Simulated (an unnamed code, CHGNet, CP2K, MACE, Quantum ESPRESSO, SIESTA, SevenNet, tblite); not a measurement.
## CP2K on Mg2+ BF4- in dimethyl sulfoxide and 1,3-dioxolane at 400 K (73 atoms): settings against a plane-wave reference

Wanted: CP2K inputs and outputs for Mg2+ BF4- in dimethyl sulfoxide and 1,3-dioxolane at 400 K (73 atoms), checked against a plane-wave reference.

Main program and level: CP2K 2026.2; the method is named at each step.

### Step 1. The starting structure

The cell holds 73 atoms: 11 C, 6 O, 30 H, 4 S, 4 B, 16 F and 2 Mg. Its edges and angles: a = 9.474 Å, b = 9.474 Å, c = 9.474 Å, α = 90.0°, β = 90.0°, γ = 90.0°. 4 dimethyl sulfoxide, 1 1,3-dioxolane, 2 Mg2+, 4 BF4- placed at random, at 1.53 g/cm³; overlaps pushed apart, then 10 ps at 550 K with stiff harmonic cages for PF6 and BF4 with UFF radii; divalent ions of Li, Roberts, Chakravorty and Merz (J. Chem. Theory Comput. 9, 2733 (2013)); MMFF94 bonds, angles, torsions, charges and radii (Halgren, J. Comput. Chem. 17, 490 (1996)) in harmonic and 12-6 forms; charges of ions scaled by 0.8. Snapshot after 30 ps at 400 K and fixed volume. Then every atom was moved at random, 0.03 Å r.m.s. a Cartesian component (hydrogen 0.6 of that).

The yardstick, on the same geometry:

```
method                                           : Kohn-Sham DFT, PBE, PAW, plane waves (unnamed code); cutoff 420 eV, Γ point, fermi-dirac smearing of 0.05 eV; PAW set soft_2
r.m.s. force component                           : 1.628 eV/Å
longest force                                    : 7.902 eV/Å
pressure                                         : 4.223 GPa
gap (highest filled to lowest empty level) : 4.207 eV
SCF cycles                                       : 10
time                                             : 3.1 s on 8 threads of Arm Neoverse V2, shared host
CPU time                                         : 20 s
```

### Step 2. PBE, DZVP-MOLOPT-SR, 800/50 Ry, OT DIIS

Method: Kohn-Sham DFT, PBE, GTH-PBE pseudopotentials, Gaussian and plane waves, DZVP-MOLOPT-SR-GTH, orbital transformation.

input.inp

```
&GLOBAL
  PROJECT cell
  RUN_TYPE ENERGY_FORCE
  PRINT_LEVEL LOW
&END GLOBAL
&FORCE_EVAL
  METHOD QS
  STRESS_TENSOR ANALYTICAL
  &DFT
    BASIS_SET_FILE_NAME BASIS_MOLOPT
    POTENTIAL_FILE_NAME GTH_POTENTIALS
    &MGRID
      CUTOFF 800
      REL_CUTOFF 50
      NGRIDS 5
    &END MGRID
    &QS
      EPS_DEFAULT 1.0E-12
    &END QS
    &SCF
      SCF_GUESS ATOMIC
      EPS_SCF 1.0E-06
      MAX_SCF 30
      &OT
        MINIMIZER DIIS
        PRECONDITIONER FULL_ALL
        ENERGY_GAP 0.001
      &END OT
      &OUTER_SCF
        EPS_SCF 1.0E-06
        MAX_SCF 8
      &END OUTER_SCF
      &PRINT
        &RESTART OFF
        &END RESTART
      &END PRINT
    &END SCF
    &XC
      &XC_FUNCTIONAL PBE
      &END XC_FUNCTIONAL
    &END XC
    &PRINT
      &MULLIKEN ON
      &END MULLIKEN
      &LOWDIN ON
      &END LOWDIN
      &HIRSHFELD ON
      &END HIRSHFELD
      &MO_CUBES
        NHOMO 1
        NLUMO 4
        WRITE_CUBE F
      &END MO_CUBES
    &END PRINT
  &END DFT
  &SUBSYS
    &CELL
      A 9.47375 0.00000 0.00000
      B 0.00000 9.47375 0.00000
      C 0.00000 0.00000 9.47375
    &END CELL
    &TOPOLOGY
      COORD_FILE_NAME structure.xyz
      COORD_FILE_FORMAT XYZ
    &END TOPOLOGY
    &KIND C
      BASIS_SET DZVP-MOLOPT-SR-GTH-q4
      POTENTIAL GTH-PBE-q4
    &END KIND
    &KIND O
      BASIS_SET DZVP-MOLOPT-SR-GTH-q6
      POTENTIAL GTH-PBE-q6
    &END KIND
    &KIND H
      BASIS_SET DZVP-MOLOPT-SR-GTH-q1
      POTENTIAL GTH-PBE-q1
    &END KIND
    &KIND S
      BASIS_SET DZVP-MOLOPT-SR-GTH-q6
      POTENTIAL GTH-PBE-q6
    &END KIND
    &KIND B
      BASIS_SET DZVP-MOLOPT-SR-GTH-q3
      POTENTIAL GTH-PBE-q3
    &END KIND
    &KIND F
      BASIS_SET DZVP-MOLOPT-SR-GTH-q7
      POTENTIAL GTH-PBE-q7
    &END KIND
    &KIND Mg
      BASIS_SET DZVP-MOLOPT-SR-GTH-q10
      POTENTIAL GTH-PBE-q10
    &END KIND
  &END SUBSYS
  &PRINT
    &FORCES ON
    &END FORCES
    &STRESS_TENSOR ON
    &END STRESS_TENSOR
  &END PRINT
&END FORCE_EVAL
```

structure.xyz

```xyz
73

C 1.13761 5.88803 4.98765
C 2.23599 5.76667 3.87571
O 1.49742 5.02753 2.92578
C 0.36711 5.81035 2.99371
O 0.02899 6.40255 4.25277
H 1.27981 6.47919 5.77937
H 0.64545 4.89480 5.34954
H 2.97343 5.10465 4.35840
H 2.66241 6.66118 3.47488
H 0.41050 6.60860 2.15641
H 8.97789 5.11980 2.76378
C 7.14444 7.54300 1.20866
S 7.51988 6.71964 8.99210
C 8.18883 8.17708 8.30801
O 6.26461 6.36939 8.44935
H 6.69690 6.78292 1.70869
H 8.11891 7.79036 1.58240
H 6.51661 8.34798 0.88589
H 7.46863 9.01806 8.17225
H 9.09499 8.45561 8.64906
H 8.47872 7.83650 7.21360
C 0.33404 0.47037 4.85511
S 1.94382 1.46303 4.54361
C 2.00303 2.21733 6.19498
O 1.66729 2.52580 3.56706
H 0.52485 9.18186 5.60495
H 9.08343 1.24551 5.32993
H 0.04794 9.38072 3.99281
H 2.01990 3.19559 6.21592
H 0.97267 2.04624 6.61741
H 2.75781 1.65127 6.88060
C 5.45953 1.71778 5.85250
S 4.89395 3.39179 5.63148
C 6.57668 3.95245 5.04761
O 4.66753 3.87761 7.03691
H 4.92957 1.06362 5.05936
H 6.57620 1.55900 5.95330
H 5.13165 1.32661 6.89272
H 6.43684 5.03994 4.91536
H 7.37143 3.90442 5.87211
H 7.01181 3.46123 4.10630
C 3.76525 9.40459 1.93378
S 3.30388 0.69784 0.29482
C 4.96121 1.22069 9.45651
O 2.34191 1.78097 0.64838
H 4.41183 0.67813 2.52049
H 2.82157 9.14207 2.46801
H 4.24149 8.47171 1.51571
H 4.88561 2.06859 8.70230
H 5.49392 1.66558 0.87897
H 5.57435 0.47861 8.97894
B 4.28820 7.61595 6.10896
F 3.18650 7.99878 5.21018
F 4.34798 6.28460 6.39355
F 3.84956 8.01697 7.49430
F 5.52623 7.99954 5.68122
[... 13 atom lines left out ...]
F 2.65256 5.37541 8.29133
F 0.49159 5.21274 7.64295
Mg 4.68354 5.45129 8.08509
Mg 1.94420 3.42400 1.94496
```

On the command line:

```console
$ OMP_NUM_THREADS=1 mpirun -np 4 cp2k.psmp -i input.inp > output.txt
```

Numbers of over 12 decimals in the logs are rounded to 6 here.

What it wrote:

```text
CP2K| version string:                                       CP2K version 2026.2
 CP2K| Input file name                                                 input.inp
 GLOBAL| Basis set file name                                        BASIS_MOLOPT
 GLOBAL| Potential file name                                      GTH_POTENTIALS
 GLOBAL| Run type                                                   ENERGY_FORCE
 GLOBAL| Total number of message passing processes                             4
 GLOBAL| Number of threads for this process                                    1
 TOTAL NUMBERS AND MAXIMUM NUMBERS
  Total number of            - Atomic kinds:                                   7
                             - Atoms:                                         73
                             - Shell sets:                                    73
                             - Shells:                                       305
                             - Primitive Cartesian functions:                361
                             - Cartesian basis functions:                    742
                             - Spherical basis functions:                    701
  Maximum angular momentum of- Orbital basis functions:                        2
                             - Local part of the GTH pseudopotential:          2
                             - Non-local part of the GTH pseudopotential:      2
 SCF PARAMETERS         Density guess:                                    ATOMIC
                        max_scf:                                              30
                        eps_scf:                                        1.00E-06
                        Outer loop SCF in use
                        eps_scf                                         1.00E-06
                        max_scf                                                8
 Extrapolation method: initial_guess
 Number of electrons:                                                        278
[... lines left out ...]
  Step     Update method      Convergence         Total energy    Change
[... lines left out ...]
  Total energy:                                              -743.894806
[... lines left out ...]
  stepsize       :    0.15000000                  energy_gap     :    0.00100000
  eps_taylor     :   0.10000E-15                  max_taylor     :             4
  ----------------------------------- OT ---------------------------------------
  Step     Update method      Convergence         Total energy    Change
[...]
4 OT DIIS     0.15E+00     0.00000140      -743.8949168774 -4.40E-07
     5 OT DIIS     0.15E+00     0.00000059      -743.8949168838 -6.43E-09
  *** SCF run converged in     5 steps ***
  Electronic density on regular grids:       -277.9999999844        0.0000000156
  Core density on regular grids:              277.9999999999       -0.0000000001
  Total charge density on r-space grids:        0.0000000154
  Total charge density g-space grids:           0.0000000154
  Overlap energy of the core charge distribution:               2.42249e-05
  Self energy of the core charge distribution:              -1880.804853
  Core Hamiltonian energy:                                    542.466677
  Hartree energy:                                             751.970590
  Exchange-correlation energy:                               -157.527356
  Total energy:                                              -743.894917
  outer SCF iter =    2 RMS gradient =   0.59E-06 energy =       -743.8949168838
  outer SCF loop converged in   2 iterations or   35 steps
 !-----------------------------------------------------------------------------!
                     Mulliken Population Analysis
 #  Atom  Element  Kind  Atomic population                           Net charge
       1     C        1          4.040773                             -0.040773
       2     C        1          4.043551                             -0.043551
       3     O        2          6.203118                             -0.203118
[...]
# Total charge                            278.000000                  0.000000
 !-----------------------------------------------------------------------------!
 !-----------------------------------------------------------------------------!
                           Hirshfeld Charges
  #Atom  Element  Kind  Ref Charge     Population                    Net charge
      1       C      1       4.000          4.467                        -0.467
      2       C      1       4.000          4.399                        -0.399
      3       O      2       6.000          5.999                         0.001
[...]
72       Mg     7      10.000         11.325                        -1.325
     73       Mg     7      10.000         11.589                        -1.589
  Total Charge                                                           -0.000
 !-----------------------------------------------------------------------------!
 LOWDIN POPULATION ANALYSIS
 #  Atom  Element  Kind  Atomic population                           Net charge
[...]
72     Mg       7          8.954999                              1.045001
      73     Mg       7          8.955352                              1.044648
 # Total charge                            278.000000                  0.000000
  Eigenvalues of the occupied subspace spin            1
      -2.76328600     -2.74831084     -1.54023543     -1.54006691
      -1.53917912     -1.52571201     -1.52457412     -1.52375865
      -0.94967382     -0.94759485     -0.93035566     -0.90898116
[...]
-0.05998355     -0.05802711     -0.04919228     -0.03865735
      -0.01879835     -0.01691650     -0.01529435
 Fermi Energy [eV] :   -0.416181
  Using OT eigensolver for additional unoccupied orbitals spin            1
  Lowest Eigenvalues of the unoccupied subspace spin            1
 OT| Eigensolver reached convergence in 273 iterations
       0.14122423      0.14992535      0.16382092      0.16787894
 HOMO - LUMO gap [eV] :    4.259087
 ENERGY| Total FORCE_EVAL ( QS ) energy [hartree]           -743.894917
 FORCES| Atomic forces [hartree/bohr]
 FORCES|   Atom     x               y               z               |f|
 FORCES|      1 -2.66814036E-02 -5.99711085E-02 -4.20191012E-02   7.79361022E-02
 FORCES|      2  1.67338180E-02 -4.04130124E-02  7.69747282E-02   8.85344058E-02
 FORCES|      3  1.07408402E-02  2.57695467E-02  2.46834028E-02   3.72653399E-02
[...]
FORCES|     72 -3.23395302E-02 -1.84143201E-02 -1.15910314E-02   3.89779990E-02
 FORCES|     73 -1.86274674E-02  9.61858186E-03 -5.78931036E-02   6.15719993E-02
 FORCES| Sum    -2.49899800E-02  9.96696057E-03 -4.00581641E-02
 FORCES| Total atomic force                                       4.82544912E-02
 STRESS| Analytical stress tensor [bar]
 STRESS|                        x                   y                   z
 STRESS|      x        5.32378697688E+04   1.43987761629E+03   1.31156065388E+04
 STRESS|      y        1.43987761629E+03   7.42553426467E+04  -6.38566604798E+03
 STRESS|      z        1.31156065388E+04  -6.38566604798E+03   3.13151797054E+04
 STRESS| 1/3 Trace                                             5.29361307070E+04
```

Banners, paths, timers and routine set-up lines are dropped from the logs unmarked, and long logs keep their key lines alone; longer cuts are marked.

Against the reference:

```yaml
r_m_s_force_component: 1.741 eV/Å
r_m_s_difference_of_force_components: 229.2 meV/Å
longest_difference_of_force_vectors: 1897 meV/Å
force_difference_over_r_m_s_force: 14.08 %
slope_of_forces_against_the_reference_s: 1.062
correlation_of_force_components: 0.993
spacing_of_highest_filled_and_lowest_empty_level: 4.259 eV
gap_difference: 0.0524 eV
pressure: 5.294 GPa
pressure_difference: 1.071 GPa
```

Length of the force difference by element (eV/Å):

```csv
element,atoms,mean,most
B,4,0.25,0.37
C,11,0.21,0.61
F,16,0.33,0.52
H,30,0.066,0.18
Mg,2,1.7,1.9
O,6,0.39,0.60
S,4,0.61,0.84
```

Local excerpt of 9 atoms (numbers count through the whole input) about Mg72, one of the 2 Mg atoms; x, y, z are measured from there.

```csv
atom,x,y,z,distance (Å),Mulliken charge (e),Fx,Fy,Fz (eV/Å)
Mg72,0.00,0.00,0.00,0.00,1.31,-1.66,-0.95,-0.60
O15,1.58,0.92,0.36,1.86,-0.49,-5.33,-0.18,-3.29
O35,-0.02,-1.57,-1.05,1.89,-0.58,0.19,-0.52,0.84
F54,-0.34,0.83,-1.69,1.92,-0.27,-0.27,-3.10,-1.90
F59,0.47,-0.84,1.72,1.98,-0.35,1.69,-1.71,0.44
F70,-2.03,-0.08,0.21,2.04,-0.30,2.36,-0.95,-1.17
F55,-0.83,2.57,-0.59,2.76,-0.37,0.83,1.04,-1.06
F60,-0.93,0.19,2.77,2.93,-0.23,-1.57,2.66,2.16
B52,-0.40,2.16,-1.98,2.96,0.43,-2.28,2.58,1.14
```

Forces lie 14 % from the reference's.

The difference per atom is largest on Mg (1.7 eV/Å on average, against 0.61 on S). The forces add up to 2.5 eV/Å instead of zero, usually a sign of too coarse a grid.

### Step 3. GFN1-xTB, OT DIIS

Method: GFN1-xTB tight binding (the program's own implementation), orbital transformation.

input.inp

```
&GLOBAL
  PROJECT cell
  RUN_TYPE ENERGY_FORCE
  PRINT_LEVEL LOW
&END GLOBAL
&FORCE_EVAL
  METHOD QS
  STRESS_TENSOR ANALYTICAL
  &DFT
    &QS
      METHOD XTB
      &XTB
        GFN_TYPE 1
        DO_EWALD T
        CHECK_ATOMIC_CHARGES F
      &END XTB
    &END QS
    &SCF
      SCF_GUESS ATOMIC
      EPS_SCF 1.0E-06
      MAX_SCF 30
      &OT
        MINIMIZER DIIS
        PRECONDITIONER FULL_SINGLE_INVERSE
      &END OT
      &OUTER_SCF
        EPS_SCF 1.0E-06
        MAX_SCF 8
      &END OUTER_SCF
      &PRINT
        &RESTART OFF
        &END RESTART
      &END PRINT
    &END SCF
    &PRINT
      &MULLIKEN ON
      &END MULLIKEN
      &MO_CUBES
        NHOMO 1
        NLUMO 4
        WRITE_CUBE F
      &END MO_CUBES
    &END PRINT
  &END DFT
  &SUBSYS
    &CELL
      A 9.47375 0.00000 0.00000
      B 0.00000 9.47375 0.00000
      C 0.00000 0.00000 9.47375
    &END CELL
    &TOPOLOGY
      COORD_FILE_NAME structure.xyz
      COORD_FILE_FORMAT XYZ
    &END TOPOLOGY
  &END SUBSYS
  &PRINT
    &FORCES ON
    &END FORCES
    &STRESS_TENSOR ON
    &END STRESS_TENSOR
  &END PRINT
&END FORCE_EVAL
```

structure.xyz is that of step 2.

On the command line:

```console
$ OMP_NUM_THREADS=1 cp2k.psmp -i input.inp > output.txt
```

What it wrote:

```text
CP2K| version string:                                       CP2K version 2026.2
 CP2K| Input file name                                                 input.inp
 GLOBAL| Basis set file name                                           BASIS_SET
 GLOBAL| Potential file name                                           POTENTIAL
 GLOBAL| Run type                                                   ENERGY_FORCE
 GLOBAL| Total number of message passing processes                             1
 GLOBAL| Number of threads for this process                                    1
[... lines left out ...]
 Number of electrons:                                                        262
[... lines left out ...]
  Step     Update method      Convergence         Total energy    Change
[... lines left out ...]
  *** SCF run converged in    21 steps ***
[... lines left out ...]
  Total energy:                                              -172.436729
[... lines left out ...]
  outer SCF loop converged in   1 iterations or   21 steps
[... lines left out ...]
      -0.43122975     -0.42727912     -0.42689215     -0.42210523
      -0.41296875     -0.40942045     -0.40680420     -0.40309531
      -0.39914135     -0.39673463     -0.39155845
 Fermi Energy [eV] :  -10.654847
 ENERGY| Total FORCE_EVAL ( QS ) energy [hartree]           -172.436729
 FORCES| Atomic forces [hartree/bohr]
 FORCES|   Atom     x               y               z               |f|
 FORCES|      1 -3.67439111E-02 -5.01393771E-02 -4.20413435E-02   7.50436320E-02
 FORCES|      2  7.56005142E-03 -4.47348875E-02  6.13716010E-02   7.63206259E-02
 FORCES|      3  1.28464282E-02  2.30281903E-02  2.20320264E-02   3.43618750E-02
[...]
FORCES|     72 -1.28059581E-02  1.95226441E-03  8.50061398E-03   1.54940097E-02
 FORCES|     73 -5.03259610E-03 -6.74467076E-03 -2.55739325E-02   2.69229202E-02
 FORCES| Sum    -2.22651758E-15  2.89872293E-15  3.73659437E-15
 FORCES| Total atomic force                                       5.22705583E-15
 STRESS| Analytical stress tensor [bar]
 STRESS|                        x                   y                   z
 STRESS|      x       -2.98686842896E+03   3.20374166899E+03   1.07123083733E+04
 STRESS|      y        3.20374166899E+03   1.78799397035E+04  -8.05412210151E+03
 STRESS|      z        1.07123083733E+04  -8.05412210151E+03  -2.29625150890E+04
 STRESS| 1/3 Trace                                            -2.68981460482E+03
```

Compared with the plane-wave run:

| Item | Value |
| --- | --- |
| r.m.s. force component | 1.531 eV/Å |
| r.m.s. difference of force components | 278.3 meV/Å |
| longest difference of force vectors | 1033 meV/Å |
| force difference over r.m.s. force | 17.09 % |
| slope of forces against the reference's | 0.9275 |
| correlation of force components | 0.9863 |
| pressure | -0.269 GPa |
| pressure difference | -4.492 GPa |

Against the first run (14 %), the force difference from the reference is 17 % (21 SCF steps against 35); the model has changed, so this is no error of the program alone.

(Part 1 of 3 ends here.)

[Also dropped from logs without a mark: logging warnings of Python, and SIESTA's first energy breakdown and zero terms.]

[Logs are printed without paths, hosts, clocks, repeated set-up lines and the standing remarks that a program may print on its own settings, such as how far it seeks lower states.]

[Hosts, paths, dates, database ids (printed as entryN), source tags and the programs' standing remarks are cut or masked in the printed files.]

[The MMFF94 radii named for the starting cell were scaled by 0.96; in molecules described by MMFF94, hydrogen bound to N, O or S took a small fixed 12-6 site in their place.]

[This study's Quantum ESPRESSO runs used version 7.5.]
